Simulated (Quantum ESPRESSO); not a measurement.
## Carriers in SnO2 (Cassiterite)

How do electrons and holes move in SnO2 (Cassiterite)? Find the band edges, their curvature and the transport coefficients against doping.

Program: Quantum ESPRESSO 7.5. Level of theory: DFT LDA, scalar-relativistic, plane waves, PseudoDojo norm-conserving pseudopotentials. Results are calculated unless marked as measured.

The experiments to compare with:

For SnO2, rutile (bulk crystal), “Study on the Photocatalytic Properties of Flower-Shaped SnO2” (2022, pmc:9565917) quotes earlier work: band gap (experimental gap quoted from earlier work) 3.6 eV [literature value quoted in passing in the paper's theory part; sample, method and …].

## Step 1: Set-up

The structure is tetragonal, space group P4_2/mnm (No. 136). Conventional cell: a = 4.738 Å, b = 4.738 Å, c = 3.187 Å, α = 90.00°, β = 90.00°, γ = 90.00°. Sn has 6 O at 2.05 to 2.06 Å nearest. Nearest to O lie 3 Sn at 2.05 to 2.06 Å. Farther neighbours and most contacts between anions are not listed.

## Step 2: A first look on a coarse mesh

A cheap first run: it tells metal from semiconductor and sets the mesh and the occupations of what follows.

File probe.in:

```
 &control
    calculation='scf',
    prefix='x',
    outdir='./tmp',
    pseudo_dir='./pseudo',
    tprnfor=.true.,
    tstress=.true.,
    verbosity='high',
 /
 &system
    ibrav=0,
    nat=6,
    ntyp=2,
    ecutwfc=84.0,
    occupations='smearing',
    smearing='gaussian',
    degauss=0.01,
 /
 &electrons
    conv_thr=1.0d-07,
    mixing_beta=0.7,
    electron_maxstep=100,
 /
ATOMIC_SPECIES
 Sn    118.7100  Sn.upf
 O      15.9990  O.upf
CELL_PARAMETERS angstrom
     4.738000000    0.000000000    0.000000000
     0.000000000    4.738000000    0.000000000
     0.000000000    0.000000000    3.186500000
ATOMIC_POSITIONS crystal
 Sn     0.000000000   0.000000000   0.000000000
 Sn     0.500000000   0.500000000   0.500000000
 O      0.307100000   0.307100000   0.000000000
 O      0.192900000   0.807100000   0.500000000
 O      0.692900000   0.692900000   0.000000000
 O      0.807100000   0.192900000   0.500000000
K_POINTS automatic
 4 4 6 0 0 0
```

Command:

```sh
> OMP_NUM_THREADS=1 mpirun -n 4 pw.x -nk 4 -in probe.in > probe.out
```

Output:

```text
Program PWSCF v.7.5

     This program is part of the open-source Quantum ESPRESSO suite
     for quantum simulation of materials; please cite
         "P. Giannozzi et al., J. Phys.:Condens. Matter 21 395502 (2009);
         "P. Giannozzi et al., J. Phys.:Condens. Matter 29 465901 (2017);
         "P. Giannozzi et al., J. Chem. Phys. 152 154105 (2020);
     in publications or presentations arising from this work. More details at

     Message from routine setup:
     using ibrav=0 with symmetry is DISCOURAGED, use correct ibrav instead

     G-vector sticks info
     --------------------
     sticks:   dense  smooth     PW     G-vecs:    dense   smooth      PW
     Sum        2145    2145    621                50163    50163    7855

     Using Slab Decomposition

     bravais-lattice index     =            0
     lattice parameter (alat)  =       8.9535  a.u.
     unit-cell volume          =     482.7259 (a.u.)^3
     number of atoms/cell      =            6
     number of atomic types    =            2
     number of electrons       =        52.00
     number of Kohn-Sham states=           31
     kinetic-energy cutoff     =      84.0000  Ry
     charge density cutoff     =     336.0000  Ry
     scf convergence threshold =      1.0E-07
     mixing beta               =       0.7000
     number of iterations used =            8  plain     mixing
     Exchange-correlation= SLA  PW   NOGX NOGC
                           (   1   4   0   0   0   0   0)

     celldm(1)=   8.953522  celldm(2)=   0.000000  celldm(3)=   0.000000
     celldm(4)=   0.000000  celldm(5)=   0.000000  celldm(6)=   0.000000

     crystal axes: (cart. coord. in units of alat)
               a(1) = (   1.000000   0.000000   0.000000 )
               a(2) = (   0.000000   1.000000   0.000000 )
               a(3) = (   0.000000   0.000000   0.672541 )

     reciprocal axes: (cart. coord. in units 2 pi/alat)
               b(1) = (  1.000000  0.000000  0.000000 )
               b(2) = (  0.000000  1.000000  0.000000 )
               b(3) = (  0.000000  0.000000  1.486898 )

     PseudoPot. # 1 for Sn read from file:
     ./pseudo/Sn.upf
     Pseudo is Norm-conserving + core correction, Zval = 14.0
     Using radial grid of 1608 points,  6 beta functions with:
                l(1) =   0
                l(2) =   0
                l(3) =   1
                l(4) =   1
                l(5) =   2
                l(6) =   2

     PseudoPot. # 2 for O  read from file:
     ./pseudo/O.upf
     Pseudo is Norm-conserving + core correction, Zval =  6.0
     Using radial grid of  926 points,  5 beta functions with:
                l(1) =   0
                l(2) =   0
                l(3) =   1
                l(4) =   1
                l(5) =   2

     atomic species   valence    mass     pseudopotential
     Sn               14.00   118.71000     Sn( 1.00)
     O                 6.00    15.99900     O ( 1.00)

     16 Sym. Ops., with inversion, found ( 8 have fractional translation)

                                    s                        frac. trans.

      isym =  1     identity

 cryst.   s( 1) = (     1          0          0      )
                  (     0          1          0      )
                  (     0          0          1      )

 cart.    s( 1) = (  1.0000000  0.0000000  0.0000000 )
                  (  0.0000000  1.0000000  0.0000000 )
                  (  0.0000000  0.0000000  1.0000000 )

      isym =  2     180 deg rotation - cart. axis [0,0,1]

 cryst.   s( 2) = (    -1          0          0      )
                  (     0         -1          0      )
                  (     0          0          1      )

 cart.    s( 2) = ( -1.0000000  0.0000000  0.0000000 )
                  (  0.0000000 -1.0000000  0.0000000 )
                  (  0.0000000  0.0000000  1.0000000 )

      isym =  3     180 deg rotation - cart. axis [0,1,0]

 cryst.   s( 3) = (    -1          0          0      )    f =(  0.5000000 )
                  (     0          1          0      )       ( -0.5000000 )
                  (     0          0         -1      )       (  0.5000000 )

 cart.    s( 3) = ( -1.0000000  0.0000000  0.0000000 )    f =(  0.5000000 )
                  (  0.0000000  1.0000000  0.0000000 )       ( -0.5000000 )
                  (  0.0000000  0.0000000 -1.0000000 )       (  0.3362706 )

      isym =  4     180 deg rotation - cart. axis [1,0,0]

 cryst.   s( 4) = (     1          0          0      )    f =( -0.5000000 )
                  (     0         -1          0      )       (  0.5000000 )
                  (     0          0         -1      )       (  0.5000000 )

 cart.    s( 4) = (  1.0000000  0.0000000  0.0000000 )    f =( -0.5000000 )
                  (  0.0000000 -1.0000000  0.0000000 )       (  0.5000000 )
                  (  0.0000000  0.0000000 -1.0000000 )       (  0.3362706 )

      isym =  5     180 deg rotation - cart. axis [1,1,0]

 cryst.   s( 5) = (     0          1          0      )
                  (     1          0          0      )
                  (     0          0         -1      )

 cart.    s( 5) = (  0.0000000  1.0000000  0.0000000 )
                  (  1.0000000  0.0000000  0.0000000 )
                  (  0.0000000  0.0000000 -1.0000000 )

      isym =  6     180 deg rotation - cart. axis [1,-1,0]

 cryst.   s( 6) = (     0         -1          0      )
                  (    -1          0          0      )
                  (     0          0         -1      )

 cart.    s( 6) = (  0.0000000 -1.0000000  0.0000000 )
                  ( -1.0000000  0.0000000  0.0000000 )
                  (  0.0000000  0.0000000 -1.0000000 )

      isym =  7      90 deg rotation - cart. axis [0,0,-1]

 cryst.   s( 7) = (     0         -1          0      )    f =( -0.5000000 )
                  (     1          0          0      )       (  0.5000000 )
                  (     0          0          1      )       ( -0.5000000 )

 cart.    s( 7) = (  0.0000000  1.0000000  0.0000000 )    f =( -0.5000000 )
                  ( -1.0000000  0.0000000  0.0000000 )       (  0.5000000 )
                  (  0.0000000  0.0000000  1.0000000 )       ( -0.3362706 )

      isym =  8      90 deg rotation - cart. axis [0,0,1]

 cryst.   s( 8) = (     0          1          0      )    f =(  0.5000000 )
                  (    -1          0          0      )       ( -0.5000000 )
                  (     0          0          1      )       ( -0.5000000 )

 cart.    s( 8) = (  0.0000000 -1.0000000  0.0000000 )    f =(  0.5000000 )
                  (  1.0000000  0.0000000  0.0000000 )       ( -0.5000000 )
[...]
occupation numbers
[...]
k = 0.2500 0.2500-0.7434 (  6272 PWs)   bands (ev):

[...]
occupation numbers
[...]
k = 0.2500-0.5000 0.0000 (  6280 PWs)   bands (ev):

[...]
occupation numbers
[...]
k = 0.2500-0.5000 0.2478 (  6294 PWs)   bands (ev):

[...]
occupation numbers
[...]
k = 0.2500-0.5000 0.4956 (  6278 PWs)   bands (ev):

[...]
occupation numbers
[...]
k = 0.2500-0.5000-0.7434 (  6288 PWs)   bands (ev):

[...]
occupation numbers
[...]
k =-0.5000-0.5000 0.0000 (  6268 PWs)   bands (ev):

[...]
8.5117   8.5117  14.0402  14.0402  16.7380  16.7380  20.1892

     occupation numbers
[...]
1.0000   1.0000   0.0000   0.0000   0.0000   0.0000   0.0000

          k =-0.5000-0.5000 0.2478 (  6296 PWs)   bands (ev):

[...]
8.5315   8.5315  14.2900  14.2900  17.4584  17.4585  19.9386

     occupation numbers
[...]
1.0000   1.0000   0.0000   0.0000   0.0000   0.0000   0.0000

          k =-0.5000-0.5000 0.4956 (  6288 PWs)   bands (ev):

[...]
8.5720   8.5720  14.2980  14.2980  18.2353  18.2353  19.7795

     occupation numbers
[...]
1.0000   1.0000   1.0000   1.0000   1.0000   1.0000   1.0000   1.0000
     1.0000   1.0000   1.0000   1.0000   1.0000   1.0000   1.0000   1.0000
     1.0000   1.0000   0.0000   0.0000   0.0000   0.0000   0.0000

          k =-0.5000-0.5000-0.7434 (  6312 PWs)   bands (ev):

   -11.3705 -11.3705 -10.8732 -10.8732 -10.4504 -10.4504 -10.3480 -10.3480
   -10.3220 -10.3220  -7.3527  -7.3527  -5.9147  -5.9147   1.2287   1.2287
     4.2724   4.2724   6.8054   6.8054   6.9218   6.9218   8.4350   8.4350
     8.5926   8.5926  14.1141  14.1141  18.0767  18.0767  20.2078

     occupation numbers
     1.0000   1.0000   1.0000   1.0000   1.0000   1.0000   1.0000   1.0000
     1.0000   1.0000   1.0000   1.0000   1.0000   1.0000   1.0000   1.0000
     1.0000   1.0000   1.0000   1.0000   1.0000   1.0000   1.0000   1.0000
     1.0000   1.0000   0.0000   0.0000   0.0000   0.0000   0.0000

     the Fermi energy is     9.9879 ev

!    total energy              =    -446.48959078 Ry
     estimated scf accuracy    <          5.8E-09 Ry
     smearing contrib. (-TS)   =      -0.00000000 Ry
     internal energy E=F+TS    =    -446.48959078 Ry

     The total energy is F=E-TS. E is the sum of the following terms:
     one-electron contribution =    -116.82339920 Ry
     hartree contribution      =      98.14065261 Ry
     xc contribution           =    -120.37290891 Ry
     ewald contribution        =    -307.43393528 Ry

     convergence has been achieved in   8 iterations

     Forces acting on atoms (cartesian axes, Ry/au):

     atom    1 type  1   force =     0.00000000    0.00000000    0.00000000
     atom    2 type  1   force =     0.00000000    0.00000000    0.00000000
     atom    3 type  2   force =    -0.00404365   -0.00404365   -0.00000000
     atom    4 type  2   force =     0.00404365   -0.00404365    0.00000000
     atom    5 type  2   force =     0.00404365    0.00404365    0.00000000
     atom    6 type  2   force =    -0.00404365    0.00404365   -0.00000000
     The non-local contrib.  to forces
     atom    1 type  1   force =     0.00000000    0.00000000    0.00000000
     atom    2 type  1   force =     0.00000000    0.00000000    0.00000000
     atom    3 type  2   force =     0.10413568    0.10413568    0.00000000
     atom    4 type  2   force =    -0.10413568    0.10413568    0.00000000
     atom    5 type  2   force =    -0.10413568   -0.10413568    0.00000000
     atom    6 type  2   force =     0.10413568   -0.10413568    0.00000000
     The ionic contribution  to forces
     atom    1 type  1   force =    -0.00000000   -0.00000000    0.00000000
     atom    2 type  1   force =     0.00000000    0.00000000   -0.00000000
     atom    3 type  2   force =    -1.60595116   -1.60595116    0.00000000
     atom    4 type  2   force =     1.60595116   -1.60595116   -0.00000000
[...]
The local contribution  to forces
[...]
The core correction contribution to forces
[...]
The Hubbard contrib.    to forces
[...]
atom    5 type  2   force =     0.00000000    0.00000000    0.00000000
     atom    6 type  2   force =     0.00000000    0.00000000    0.00000000
     The SCF correction term to forces
     atom    1 type  1   force =     0.00000000   -0.00000000    0.00000000
     atom    2 type  1   force =     0.00000000    0.00000000   -0.00000000
     atom    3 type  2   force =    -0.00002221   -0.00002221    0.00000000
     atom    4 type  2   force =     0.00002221   -0.00002221    0.00000000
     atom    5 type  2   force =     0.00002221    0.00002221    0.00000000
     atom    6 type  2   force =    -0.00002221    0.00002221   -0.00000000

     Total force =     0.011437     Total SCF correction =     0.000063

     Computing stress (Cartesian axis) and pressure

          total   stress  (Ry/bohr**3)                   (kbar)     P=       -2.91
  -0.00005193   0.00000000   0.00000000           -7.64        0.00        0.00
   0.00000000  -0.00005193   0.00000000            0.00       -7.64        0.00
   0.00000000   0.00000000   0.00004452            0.00        0.00        6.55

     kinetic stress (kbar)  57046.07      0.00      0.00
                                0.00  57046.07      0.00
                                0.00      0.00  56218.57

     local   stress (kbar)   8794.16      0.00     -0.00
                                0.00   8794.16      0.00
                               -0.00      0.00 -13831.43

     nonloc. stress (kbar) -28567.16      0.00      0.00
                                0.00 -28567.16      0.00
                                0.00      0.00 -28277.38

     hartree stress (kbar)   7220.44     -0.00     -0.00
                               -0.00   7220.44     -0.00
                               -0.00     -0.00  15466.34

     exc-cor stress (kbar)   9813.71      0.00      0.00
                                0.00   9813.71      0.00
                                0.00      0.00   9813.71

     corecor stress (kbar) -18111.30      0.00     -0.00
                                0.00 -18111.30      0.00
                               -0.00      0.00 -18103.47

     ewald   stress (kbar) -36203.55      0.00      0.00
                                0.00 -36203.55      0.00
                                0.00      0.00 -21279.79

     hubbard stress (kbar)      0.00      0.00      0.00
                                0.00      0.00      0.00
                                0.00      0.00      0.00

     DFT-D   stress (kbar)      0.00      0.00      0.00
[...]
XDM     stress (kbar)      0.00      0.00      0.00
[...]
dft-nl  stress (kbar)      0.00      0.00      0.00
                                0.00      0.00      0.00
                                0.00      0.00      0.00

     TS-vdW  stress (kbar)      0.00      0.00      0.00
                                0.00      0.00      0.00
                                0.00      0.00      0.00

     MDB     stress (kbar)      0.00      0.00      0.00
                                0.00      0.00      0.00
                                0.00      0.00      0.00

     3D-RISM stress (kbar)      0.00      0.00      0.00
                                0.00      0.00      0.00
                                0.00      0.00      0.00

     Writing all to output data dir ./tmp/x.save/ :
     XML data file, charge density, pseudopotentials, collected wavefunctions

   JOB DONE.
```

Elapsed: 22 s, on 4 MPI ranks of Intel Xeon at 2.70GHz, shared host; peak memory 0.11 GiB; 85 s of CPU time.

A gap read on the k-mesh alone can miss the band edges.

Numbers from this step:

* free energy: -6074.8004 eV
* energy per atom: -1012.4667 eV
* volume per atom: 11.92 Å³
* pressure: -0.291 GPa
* gap on the ground-state mesh: 1.126 eV

Force by atom:

```tsv
atom	x (eV/Å)	y (eV/Å)	z (eV/Å)	size
Sn1	0.000	0.000	0.000	0.000
Sn2	0.000	0.000	0.000	0.000
O3	-0.104	-0.104	0.000	0.147
O4	0.104	-0.104	0.000	0.147
O5	0.104	0.104	0.000	0.147
O6	-0.104	0.104	0.000	0.147
```

The cell starts near rest (-0.3 GPa), and the mesh shows a gap of 1.13 eV.

(Part 1 of 4 ends here.)

[Launcher and loader lines and one remark on files are left out of these logs.]

[Logs are printed without paths, hosts, clocks, repeated set-up lines and the standing remarks that a program may print on its own settings, such as how far it seeks lower states.]

[Hosts, paths, dates, database ids (printed as entryN), source tags and the programs' standing remarks are cut or masked in the printed files.]
